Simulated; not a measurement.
**EuCoGe3: which magnetic order is lowest**

A self-consistent run ends on one state, which hangs on the start. Several orders of EuCoGe3 are therefore started and their energies compared.

Method: PBE with U = 6 eV on Eu f; plane-wave spin-polarised DFT, collinear, PAW, self-consistent single point; PAW set soft_1.

Most raw output is cut from this account.

### 1. The starting structure

It takes space group I4mm (No. 107, tetragonal). Conventional cell: a = 4.289 Å, b = 4.289 Å, c = 9.859 Å, α = 90.00°, β = 90.00°, γ = 90.00°. Eu has 12 Ge at 3.11 to 3.29 Å and 5 Co at 3.35 to 3.42 Å nearest. Nearest to Co lie 5 Ge at 2.27 to 2.33 Å and 5 Eu at 3.35 to 3.42 Å. Nearest to Ge lie 1 Co at 2.27 Å and 4 Ge at 2.76 Å and 4 Eu at 3.11 Å. Ge has 2 Co at 2.33 Å and 6 Ge at 2.76 to 3.03 Å and 4 Eu at 3.24 to 3.29 Å nearest. Farther neighbours are not listed.

Coordinates:

```cif
data_structure
_symmetry_space_group_name_H-M 'P 1'
_symmetry_Int_Tables_number 1
_cell_length_a 5.7874
_cell_length_b 5.7874
_cell_length_c 5.7874
_cell_angle_alpha 136.505
_cell_angle_beta 136.505
_cell_angle_gamma 63.200
_cell_volume 90.66
loop_
_atom_site_label
_atom_site_type_symbol
_atom_site_fract_x
_atom_site_fract_y
_atom_site_fract_z
_atom_site_occupancy
Eu1 Eu 0.99713 0.99713 0.00000 1
Co2 Co 0.65732 0.65732 0.00000 1
Ge3 Ge 0.42741 0.42741 0.00000 1
Ge4 Ge 0.75062 0.25062 0.50000 1
Ge5 Ge 0.25062 0.75062 0.50000 1
```

### 2. Start 1: ferro ++

The density is converged from the given moments; the state reached depends on that start.

All moments start parallel, the simplest order.

input.yaml reads:

```yaml
crystal:
  lattice:
    - [-2.1443181821, 2.1443181821, 4.9292683347]
    - [2.1443181821, -2.1443181821, 4.9292683347]
    - [2.1443181821, 2.1443181821, -4.9292683347]
  atoms:
    - { symbol: Eu, position: [0.99712673, 0.99712673, 0.0], spin: 7.0 }
    - { symbol: Co, position: [0.65732027, 0.65732027, 0.0], spin: 2.0 }
    - { symbol: Ge, position: [0.42741127, 0.42741127, 0.0] }
    - { symbol: Ge, position: [0.75062285, 0.25062285, 0.5] }
    - { symbol: Ge, position: [0.25062285, 0.75062285, 0.5] }
magnetization:
  spin_polarized: true
kpoints:
  mp_grid: { grid: [10, 10, 10] }
hamiltonian:
  xc: pbe
  hubbard: { sites: [{ species: Eu, l: f, u_eff: 6.0 }] }
  pseudopotentials: { kind: paw, paw: { folder: soft_1 } }
scf:
  occupations: { method: fermi_dirac, width: 0.05 }
  lower_state_search: "off"
checkpoint:
  write: ground.run
  compress: false
  write_wavefunctions: false
  write_every: 100000
```

On the command line:

```
$ dft run input.yaml --threads 4 --pin off --max-ram 8192MiB --backend cpu --events-out ev --progress --plain --runs-dir out
```

Elapsed: 55 s, on 4 threads of Arm Neoverse V2, shared host; peak memory 1.1 GiB.

Site moment by atom:

| atom | site moment (μB) |
| --- | --- |
| Eu1 | 6.85 |
| Co2 | -0.07 |
| Ge3 | -0.01 |
| Ge4 | -0.01 |
| Ge5 | -0.01 |

The run ends ferromagnetic, with moments up to 6.85 μB; some typed moments fell under 0.15 μB.

### 3. Run 2 (antiferro q=(0,0,1/2) +−−+)

Wavevectors q are in fractions of the reciprocal vectors of the first cell as typed.

Now an order with opposed moments, at the same cutoff and smearing.

The cell is doubled to 10 atoms to hold this order.

input.yaml, the sections that differ from step 2:

```yaml
crystal:
  lattice:
    - [-2.1443181821, 2.1443181821, 4.9292683347]
    - [2.1443181821, -2.1443181821, 4.9292683347]
    - [4.2886363642, 4.2886363642, -9.8585366694]
  atoms:
    - { symbol: Eu, position: [0.99712673, 0.99712673, 0.0], spin: 7.0 }
    - { symbol: Eu, position: [0.99712673, 0.99712673, 0.5], spin: -7.0 }
    - { symbol: Co, position: [0.65732027, 0.65732027, 0.0], spin: -2.0 }
    - { symbol: Co, position: [0.65732027, 0.65732027, 0.5], spin: 2.0 }
    - { symbol: Ge, position: [0.42741127, 0.42741127, 0.0] }
    - { symbol: Ge, position: [0.42741127, 0.42741127, 0.5] }
    - { symbol: Ge, position: [0.75062285, 0.25062285, 0.25] }
    - { symbol: Ge, position: [0.75062285, 0.25062285, 0.75] }
    - { symbol: Ge, position: [0.25062285, 0.75062285, 0.25] }
    - { symbol: Ge, position: [0.25062285, 0.75062285, 0.75] }
kpoints:
  mp_grid: { grid: [10, 10, 5] }
# magnetization, hamiltonian, scf, checkpoint: as in step 2
```

The job ended after 84 s (4 threads; peak memory 2.7 GiB; 5.6 min of CPU time).

Site moment by atom:

| atom | site moment (μB) |
| --- | --- |
| Eu1 | 6.86 |
| Eu2 | -6.86 |
| Co3 | -0.03 |
| Co4 | 0.03 |
| Ge5 | 0.00 |
| Ge6 | 0.00 |
| Ge7 | 0.00 |
| Ge8 | 0.00 |
| Ge9 | 0.00 |
| Ge10 | 0.00 |

The run ends antiferromagnetic, with moments up to 6.86 μB; some typed moments fell under 0.15 μB, 0.262 meV an atom below the first run in free energy.

### 4. Start 3: antiferro q=(1/2,1/2,1/2) +−−+

The cell is doubled to 10 atoms to hold this order.

This run holds the same structure in another cell (a 5.787 → 11.575 Å, b 5.787 → 9.859 Å, c 11.575 → 4.289 Å, α 136.5 → 90.0°, β 136.5 → 68.3°, γ 63.2 → 31.6°).

input.yaml, the sections that differ from step 3:

```yaml
crystal:
  lattice:
    - [-4.2886363642, 4.2886363642, 9.8585366694]
    - [0.0, 0.0, 9.8585366694]
    - [0.0, 4.2886363642, 0.0]
  atoms:
    - { symbol: Eu, position: [0.0, 0.99712673, 0.0], spin: 7.0 }
    - { symbol: Eu, position: [0.5, 0.99712673, 0.0], spin: -7.0 }
    - { symbol: Co, position: [0.0, 0.65732027, 0.0], spin: -2.0 }
    - { symbol: Co, position: [0.5, 0.65732027, 0.0], spin: 2.0 }
    - { symbol: Ge, position: [0.0, 0.42741127, 0.0] }
    - { symbol: Ge, position: [0.5, 0.42741127, 0.0] }
    - { symbol: Ge, position: [0.0, 0.25062285, 0.5] }
    - { symbol: Ge, position: [0.5, 0.25062285, 0.5] }
    - { symbol: Ge, position: [0.5, 0.75062285, 0.5] }
    - { symbol: Ge, position: [0.0, 0.75062285, 0.5] }
kpoints:
  mp_grid: { grid: [5, 10, 10] }
# magnetization, hamiltonian, scf, checkpoint: as in step 3
```

Wall time 67 s (4 threads); peak memory 2 GiB; 4.4 min of CPU time.

Site moment by atom:

| atom | site moment (μB) |
| --- | --- |
| Eu1 | 6.86 |
| Eu2 | -6.86 |
| Co3 | -0.03 |
| Co4 | 0.03 |
| Ge5 | 0.01 |
| Ge6 | -0.01 |
| Ge7 | 0.01 |
| Ge8 | -0.01 |
| Ge9 | 0.01 |
| Ge10 | -0.01 |

The run ends antiferromagnetic, with moments up to 6.86 μB; some typed moments fell under 0.15 μB, 0.363 meV an atom below the first run in free energy.

### 5. Run 4 (antiferro q=(1/2,1/2,1/2) +−+−)

The cell is doubled to 10 atoms to hold this order.

input.yaml, as its differences from that of step 4:

```diff
@@ -8,4 +8,4 @@
     - { symbol: Eu, position: [0.5, 0.99712673, 0.0], spin: -7.0 }
-    - { symbol: Co, position: [0.0, 0.65732027, 0.0], spin: -2.0 }
-    - { symbol: Co, position: [0.5, 0.65732027, 0.0], spin: 2.0 }
+    - { symbol: Co, position: [0.0, 0.65732027, 0.0], spin: 2.0 }
+    - { symbol: Co, position: [0.5, 0.65732027, 0.0], spin: -2.0 }
     - { symbol: Ge, position: [0.0, 0.42741127, 0.0] }
```

The job ended after 66 s (4 threads; peak memory 2 GiB).

The run ends antiferromagnetic, with moments up to 6.86 μB; some typed moments fell under 0.15 μB, 0.363 meV an atom below the first run in free energy.

### 6. Order 5, typed as antiferro q=(0,1/2,0) +−−+

This order needs a doubled cell of 10 atoms.

This run holds the same structure in another cell (a 11.575 → 5.787 Å, b 9.859 → 11.575 Å, c 4.289 → 5.787 Å, α 90.0 → 136.5°, β 68.3 → 136.5°, γ 31.6 → 63.2°).

input.yaml, the sections that differ from step 5:

```yaml
crystal:
  lattice:
    - [-2.1443181821, 2.1443181821, 4.9292683347]
    - [4.2886363642, -4.2886363642, 9.8585366694]
    - [2.1443181821, 2.1443181821, -4.9292683347]
  atoms:
    - { symbol: Eu, position: [0.99712673, 0.498563365, 0.0], spin: 7.0 }
    - { symbol: Eu, position: [0.99712673, 0.998563365, 0.0], spin: -7.0 }
    - { symbol: Co, position: [0.65732027, 0.328660135, 0.0], spin: -2.0 }
    - { symbol: Co, position: [0.65732027, 0.828660135, 0.0], spin: 2.0 }
    - { symbol: Ge, position: [0.42741127, 0.213705635, 0.0] }
    - { symbol: Ge, position: [0.42741127, 0.713705635, 0.0] }
    - { symbol: Ge, position: [0.75062285, 0.125311425, 0.5] }
    - { symbol: Ge, position: [0.75062285, 0.625311425, 0.5] }
    - { symbol: Ge, position: [0.25062285, 0.375311425, 0.5] }
    - { symbol: Ge, position: [0.25062285, 0.875311425, 0.5] }
kpoints:
  mp_grid: { grid: [10, 5, 10] }
# magnetization, hamiltonian, scf, checkpoint: as in step 5
```

Elapsed: 2.3 min, on 4 threads; peak memory 3.7 GiB.

The run ends antiferromagnetic, with moments up to 6.86 μB; some typed moments fell under 0.15 μB, 0.750 meV an atom below the first run in free energy.

### 7. Order 6, typed as antiferro q=(0,0,1/2) +−+−

This order needs a doubled cell of 10 atoms.

input.yaml, the sections that differ from step 6:

```yaml
crystal:
  lattice:
    - [-2.1443181821, 2.1443181821, 4.9292683347]
    - [2.1443181821, -2.1443181821, 4.9292683347]
    - [4.2886363642, 4.2886363642, -9.8585366694]
  atoms:
    - { symbol: Eu, position: [0.99712673, 0.99712673, 0.0], spin: 7.0 }
    - { symbol: Eu, position: [0.99712673, 0.99712673, 0.5], spin: -7.0 }
    - { symbol: Co, position: [0.65732027, 0.65732027, 0.0], spin: 2.0 }
    - { symbol: Co, position: [0.65732027, 0.65732027, 0.5], spin: -2.0 }
    - { symbol: Ge, position: [0.42741127, 0.42741127, 0.0] }
    - { symbol: Ge, position: [0.42741127, 0.42741127, 0.5] }
    - { symbol: Ge, position: [0.75062285, 0.25062285, 0.25] }
    - { symbol: Ge, position: [0.75062285, 0.25062285, 0.75] }
    - { symbol: Ge, position: [0.25062285, 0.75062285, 0.25] }
    - { symbol: Ge, position: [0.25062285, 0.75062285, 0.75] }
kpoints:
  mp_grid: { grid: [10, 10, 5] }
# magnetization, hamiltonian, scf, checkpoint: as in step 6
```

Wall time 84 s (4 threads); peak memory 2.7 GiB.

The run ends antiferromagnetic, with moments up to 6.86 μB; some typed moments fell under 0.15 μB, 0.262 meV an atom below the first run in free energy.

### 8. The states side by side

Lowest of the starts tried; no proof of the ground state; magnetic atoms are those with over 0.25 μB in the lowest state with moments; «order kept» is no where a typed moment turned over or fell under 0.15 μB. Ranking, by row:

| typed order | final state | order kept | energy over the lowest (meV an atom) | energy (meV a magnetic atom) | largest moment (μB) | net moment (μB a cell) | atoms |
| --- | --- | --- | --- | --- | --- | --- | --- |
| antiferro q=(0,1/2,0) +--+ | antiferromagnetic | no | 0 | 0 | 6.86 | 0 | 10 |
| antiferro q=(1/2,1/2,1/2) +--+ | antiferromagnetic | no | 0.387 | 1.934 | 6.856 | 0 | 10 |
| antiferro q=(1/2,1/2,1/2) +-+- | antiferromagnetic | no | 0.387 | 1.934 | 6.856 | 0 | 10 |
| antiferro q=(0,0,1/2) +--+ | antiferromagnetic | no | 0.489 | 2.443 | 6.859 | 0 | 10 |
| antiferro q=(0,0,1/2) +-+- | antiferromagnetic | no | 0.489 | 2.443 | 6.859 | 0 | 10 |
| ferro ++ | ferromagnetic | no | 0.75 | 3.751 | 6.853 | 6.939 | 5 |

### 9. Summary of results

* lowest state found: antiferromagnetic (typed antiferro q=(0,1/2,0) +−−+)
* largest site moment in that state: 6.86 μB
* net moment a cell in that state: 0 μB
* next state: antiferromagnetic, 1.93 meV a magnetic atom higher

**Reading.** Of the runs that finished, the antiferromagnetic state from the start «antiferro q=(0,1/2,0) +−−+» lies lowest, with moments up to 6.86 μB, 1.9 meV a magnetic atom below the next, another antiferromagnetic state. The two lowest states lie so close that the mesh, the functional or spin–orbit coupling could swap them.

Caveats: Only free energies at a smearing of 0.05 eV are compared; with states at the Fermi level the differences shift at zero width. Only 4 distinct end states were reached, which is no proof of the ground state: further patterns and wavevectors are not in the ranking. The cell is a computed entry of a database, at its computed volume; whether it is the phase that this substance takes at low temperature was not checked, so the results belong to this structure alone. The program's own search for lower states was off in the run that this rests on. The 4f shell is half filled, so it carries no orbital moment to first order.

[Logs and program files are shortened in this print: banners, set-up blocks, solver, clock and traceback lines can be left out without a mark of their own.]

[Logs are printed without paths, hosts, clocks, repeated set-up lines and the standing remarks that a program may print on its own settings, such as how far it seeks lower states.]

[Hosts, paths, dates, database ids (printed as entryN), source tags and the programs' standing remarks are cut or masked in the printed files.]

[Where a cell is said to come from a database of computed structures, the database is the Materials Project.]
